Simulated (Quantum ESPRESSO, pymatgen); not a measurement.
# SnO (Romarchite): is the PBE cell converged?

The experiment: a structure determination of SnO (Romarchite) (doi:10.1016/0022-4596(81)90068-2, 1981; from the Crystallography Open Database) gives coordinates of symmetry P4/nmm and, in the standard setting, a = 3.7986 Å, c = 4.8408 Å; the temperature isn't stated. Of 3 other database entries left by a screen for date, conditions and known doubts (one for each paper, copies merged, outliers from papers on other subjects dropped), 2 agree within 0.3 % on the edges; their volumes differ by +0.1 to +3.8 %. The database also has entries of this formula in Cmc2_1, which weren't examined. The calculations give a static lattice, without the thermal and zero-point expansion that the measured cell holds, so a cell somewhat smaller than measured can be the better one. The base settings aren't converged: a higher cutoff moves the PBE volume by -4.1 %. Before PBE is judged against this, how far do numerical settings move its result?

Program: Quantum ESPRESSO 7.5. Level of theory: plane-wave DFT, scalar-relativistic, without spin-orbit coupling; levels PBE, program as each step says. Results are calculated unless marked as measured.

This is a report of a sequence of runs, with most program output left out.

### Step 1. The structure

The structure is tetragonal, space group P4/nmm (No. 129). The conventional cell has a = 3.799 Å, b = 3.799 Å, c = 4.841 Å, α = 90.00°, β = 90.00°, γ = 90.00°. Sn has 4 O at 2.22 Å nearest. Nearest to O lie 4 Sn at 2.22 Å. Farther neighbours and most contacts between anions are not listed.

### Step 2. PBE, the base run (Quantum ESPRESSO, GBRV 1.5 ultrasoft)

The work starts with PBE at the base settings of this series. The cutoff is 544 eV.

Input file pw.in:

```
&control
  calculation = 'vc-relax'
  pseudo_dir = './'
  outdir = './tmp'
  disk_io = 'none'
  tstress = .true.
  tprnfor = .true.
  forc_conv_thr = 3.89e-04
  etot_conv_thr = 1.0e-4
  nstep = 60
/
&system
  ibrav = 0
  nat = 4
  ntyp = 2
  ecutwfc = 40
  ecutrho = 240
  occupations = 'smearing'
  smearing = 'fd'
  degauss = 0.00367
/
&electrons
  conv_thr = 2.0e-08
  mixing_beta = 0.4
  electron_maxstep = 120
/
&ions
/
&cell
  press_conv_thr = 0.15
/
ATOMIC_SPECIES
  Sn 118.710 sn_pbe_v1.4.uspp.F.UPF
  O 15.999 o_pbe_v1.2.uspp.F.UPF
CELL_PARAMETERS angstrom
  3.79860000 0.00000000 0.00000000
  0.00000000 3.79860000 0.00000000
  0.00000000 0.00000000 4.84080000
ATOMIC_POSITIONS crystal
  Sn 0.50000000 0.00000000 0.23690000
  Sn 0.00000000 0.50000000 0.76310000
  O 0.00000000 0.00000000 0.00000000
  O 0.50000000 0.50000000 0.00000000
K_POINTS automatic
  7 7 6 0 0 0
```

The run is started by

```bash
$ OMP_NUM_THREADS=1 mpirun -n 4 pw.x -nk 4 -in pw.in > pw.x.log
```

Elapsed: 1.9 min, on 4 MPI ranks of Arm Neoverse V1, shared host; peak memory 0.38 GiB.

Relaxation path:

| step | energy less that of the first step (eV) | largest force (eV/Å) | volume (Å³) |
| --- | --- | --- | --- |
| 1 | 0.0000 | 0.5552 | 69.85 |
| 2 | -0.0425 | 0.0048 | 71.60 |
| 3 | -0.0494 | 0.2044 | 72.67 |
| 4 | -0.0516 | 0.1875 | 73.07 |
| 5 | -0.0535 | 0.1378 | 73.39 |
| 6 | -0.0551 | 0.0551 | 73.79 |
| 7 | -0.0558 | 0.0057 | 74.11 |
| 8 | -0.0564 | 0.0377 | 74.30 |
| 9 | -0.0572 | 0.0542 | 74.52 |
| 10 | -0.0580 | 0.0475 | 74.80 |
| 11 | -0.0582 | 0.0179 | 74.91 |
| 12 | -0.0583 | 0.0041 | 74.87 |
| 13 | -0.0615 | 0.0042 | 74.87 |

| conventional cell, symmetrised | before | after | change |
| --- | --- | --- | --- |
| a (Å) | 3.799 | 3.868 | +1.8 % |
| b (Å) | 3.799 | 3.868 | +1.8 % |
| c (Å) | 4.841 | 5.005 | +3.4 % |
| volume (Å³/atom) | 17.46 | 18.72 | +7.2 % |

The atoms that moved most (Å, as changes of fractional coordinates times the final cell):

```
atom     dx     dy      dz  length
 Sn1  0.000  0.000  -0.026   0.026
 Sn2  0.000  0.000   0.026   0.026
```

The relaxed structure:

```
CELL_PARAMETERS angstrom
3.86778 0.00000 0.00000
0.00000 3.86778 0.00000
0.00000 0.00000 5.00484
ATOMIC_POSITIONS crystal
Sn 0.50000 0.00000 0.23164
Sn 0.00000 0.50000 0.76836
O 0.00000 0.00000 0.00000
O 0.50000 0.50000 0.00000
```

Quantum ESPRESSO ends a cell relaxation with one calculation on a basis chosen anew, whose energy isn't comparable with those of the walk. The program keeps the symmetry of the start, so no distortion to lower symmetry was tested.

Conventional cell: a = 3.8678 Å (+1.82 %), c = 5.0048 Å (+3.39 %); volume 18.718 Å³ an atom.

The last calculation, on a fresh basis, leaves +0.14 GPa. That residue limits the comparison, and a cutoff test may show a larger error.

PBE: volume error +7.2 %.

### Step 3. PBE, k-mesh 4×4×3

This run takes the base input with another k-mesh, to see whether the cell has converged in Brillouin-zone sampling.

Edit pw.in of step 2 so:

```diff
@@ -44,2 +44,2 @@
 K_POINTS automatic
-  7 7 6 0 0 0
+  4 4 3 0 0 0
```

Wall time 47 s (4 MPI ranks); peak memory 0.36 GiB.

Conventional cell: a = 3.8688 Å (+1.85 %), c = 5.0100 Å (+3.50 %); volume 18.747 Å³ an atom.

The last calculation, on a fresh basis, leaves +0.14 GPa. That residue limits the comparison, and a cutoff test may show a larger error.

PBE, k-mesh 4×4×3: volume error +7.4 %, against +7.2 % for PBE; the edges move by 0.10 % at most.

### Step 4. PBE, cutoff 735 eV

This run takes the base input with another plane-wave cutoff, for wavefunctions and density alike. Stress converges more slowly with the basis than energy does, so cells feel a low cutoff first.

Edit pw.in of step 3 so:

```diff
@@ -15,4 +15,4 @@
   ntyp = 2
-  ecutwfc = 40
-  ecutrho = 240
+  ecutwfc = 54
+  ecutrho = 324
   occupations = 'smearing'
@@ -44,2 +44,2 @@
 K_POINTS automatic
-  4 4 3 0 0 0
+  7 7 6 0 0 0
```

Elapsed: 2.5 min, on 4 MPI ranks; peak memory 0.48 GiB; 10 min of CPU time.

Conventional cell: a = 3.8467 Å (+1.27 %), c = 4.8518 Å (+0.23 %); volume 17.948 Å³ an atom.

The last calculation, on a fresh basis, leaves +0.20 GPa. That residue limits the comparison, and a cutoff test may show a larger error.

PBE, cutoff 735 eV: volume error +2.8 %, against +7.2 % for PBE; the edges move by 3.06 % at most.

### Step 5. PBE, cutoff 408 eV

Edit pw.in of step 4 so:

```diff
@@ -15,4 +15,4 @@
   ntyp = 2
-  ecutwfc = 54
-  ecutrho = 324
+  ecutwfc = 30
+  ecutrho = 180
   occupations = 'smearing'
```

Wall time 57 s (4 MPI ranks); peak memory 0.29 GiB.

Conventional cell: a = 3.7097 Å (-2.34 %), c = 4.5331 Å (-6.36 %); volume 15.596 Å³ an atom.

The last calculation, on a fresh basis, leaves -8.11 GPa. So large a residue means that the walk and the final basis disagree, and the cell can't be trusted at this setting.

PBE, cutoff 408 eV: volume error -10.7 %, against +7.2 % for PBE; the edges move by 9.43 % at most.

It is left out of the comparison.

### Step 6. PBE, k-mesh 9×9×8

Edit pw.in of step 5 so:

```diff
@@ -15,4 +15,4 @@
   ntyp = 2
-  ecutwfc = 30
-  ecutrho = 180
+  ecutwfc = 40
+  ecutrho = 240
   occupations = 'smearing'
@@ -44,2 +44,2 @@
 K_POINTS automatic
-  7 7 6 0 0 0
+  9 9 8 0 0 0
```

The job ended after 3.2 min (4 MPI ranks; peak memory 0.4 GiB).

Conventional cell: a = 3.8677 Å (+1.82 %), c = 5.0043 Å (+3.38 %); volume 18.715 Å³ an atom.

The last calculation, on a fresh basis, leaves +0.14 GPa. That residue limits the comparison, and a cutoff test may show a larger error.

PBE, k-mesh 9×9×8: volume error +7.2 %, against +7.2 % for PBE; the edges move by 0.01 % at most.

### Step 7. PBE (QE, PseudoDojo)

Quantum ESPRESSO runs PBE again with another set of potentials, PseudoDojo 0.4.1 norm-conserving, and a cutoff of 1143 eV that wasn't tested.

Edit pw.in of step 6 so:

```diff
@@ -15,4 +15,4 @@
   ntyp = 2
-  ecutwfc = 40
-  ecutrho = 240
+  ecutwfc = 84
+  ecutrho = 336
   occupations = 'smearing'
@@ -32,4 +32,4 @@
 ATOMIC_SPECIES
-  Sn 118.710 sn_pbe_v1.4.uspp.F.UPF
-  O 15.999 o_pbe_v1.2.uspp.F.UPF
+  Sn 118.710 Sn.upf
+  O 15.999 O.upf
 CELL_PARAMETERS angstrom
@@ -44,2 +44,2 @@
 K_POINTS automatic
-  9 9 8 0 0 0
+  7 7 6 0 0 0
```

Elapsed: 5.3 min, on 4 MPI ranks; peak memory 0.43 GiB; 21 min of CPU time.

Conventional cell: a = 3.8760 Å (+2.04 %), c = 5.0324 Å (+3.96 %); volume 18.900 Å³ an atom.

PBE (QE, PseudoDojo): volume error +8.2 %, against +7.2 % for PBE; the edges move by 0.55 % at most; the base run's own cutoff isn't converged, which accounts for part at most of it.

### Step 8. PBE, k-mesh 1×1×1

The next run changes the settings shown in the input.

Edit pw.in of step 7 so:

```diff
@@ -9,3 +9,3 @@
   etot_conv_thr = 1.0e-4
-  nstep = 60
+  nstep = 30
 /
@@ -15,4 +15,4 @@
   ntyp = 2
-  ecutwfc = 84
-  ecutrho = 336
+  ecutwfc = 40
+  ecutrho = 240
   occupations = 'smearing'
@@ -32,4 +32,4 @@
 ATOMIC_SPECIES
-  Sn 118.710 Sn.upf
-  O 15.999 O.upf
+  Sn 118.710 sn_pbe_v1.4.uspp.F.UPF
+  O 15.999 o_pbe_v1.2.uspp.F.UPF
 CELL_PARAMETERS angstrom
@@ -44,2 +44,2 @@
 K_POINTS automatic
-  7 7 6 0 0 0
+  1 1 1 0 0 0
```

The job ended after 42 s (4 MPI ranks; peak memory 0.31 GiB).

The run finished. A setting was moved off its sound value on purpose, so it serves as a test and not as the result.

The fault put into the input: one k-point (grid = [1, 1, 1]).

Cell at the end: a = 4.555 Å, c = 2.490 Å, against 3.868, 5.005 Å for PBE. The structure has also changed, to P4/mmm. The last line of defence is the pressure on a fresh basis, +11 GPa where zero was asked.

So few k-points sample the bands at unrepresentative places. The cure is a mesh converged for this cell size.

### Step 9. All runs together

```
                 run  Δa (%)  Δc (%)     c/a  ΔV (%)  largest atom shift from the start (Å)  wall time
                 PBE   +1.82   +3.39  1.2940    +7.2                                  0.026    1.9 min
   PBE, k-mesh 4×4×3   +1.85   +3.50  1.2950    +7.4                                  0.027       47 s
  PBE, cutoff 735 eV   +1.27   +0.23  1.2613    +2.8                                  0.011    2.5 min
   PBE, k-mesh 9×9×8   +1.82   +3.38  1.2939    +7.2                                  0.026    3.2 min
PBE (QE, PseudoDojo)   +2.04   +3.96  1.2984    +8.2                                  0.033    5.3 min
```

The measured c/a is 1.2744. Shifts are changes of fractional coordinates times the final cell. Quantum ESPRESSO times are on 4 MPI ranks of Arm Neoverse V1, shared host.

### Step 10. What came out

| Property | Result |
| --- | --- |
| measured volume | 17.462 Å³ an atom |
| PBE, base settings | 18.718 Å³ an atom (+7.2 %) |
| range over the runs of the table | +2.8 to +8.2 % |

Among the runs of the table, settings and potentials move the PBE volume by 4.4 points at most (PBE, cutoff 735 eV) and single edges by 3.16 %, against a volume error of +7.2 % in the base run. A denser mesh and a higher cutoff move no edge by more than 3.17 %, so the base run isn't converged beyond that, and a plateau wasn't shown. The change in volume isn't small beside the error itself, so the nearness to experiment shouldn't be read finely. With other potentials the volume differs by +1.0 points (PBE (QE, PseudoDojo)); against the run at the higher cutoff the differences are +5.5 points. For PBE (QE, PseudoDojo), the base run's own cutoff isn't converged, which accounts for part at most of it. Thermal and zero-point motion add to the measured volume, from a few tenths of a percent in stiff or open networks to a few percent in soft salts, soft metals and crystals of the lightest elements. A static lattice lacks it, so the fair target lies below the measured volume, by an amount that wasn't calculated. The other entries differ from the reference by up to 3.8 % in volume. The structure is made of layers or chains that weak forces hold together. Along that direction a level without dispersion stops on a nearly flat energy surface, so its cell there is poorly defined and sensitive to settings. The series held 9 more runs that this account leaves out, of which 1 used unsound settings on purpose. Their results may lie outside the ranges given here.

[Logs are printed without paths, hosts, clocks, repeated set-up lines and the standing remarks that a program may print on its own settings, such as how far it seeks lower states.]

[Hosts, paths, dates, database ids (printed as entryN), source tags and the programs' standing remarks are cut or masked in the printed files.]

[Quantum ESPRESSO's closing line is left out.]
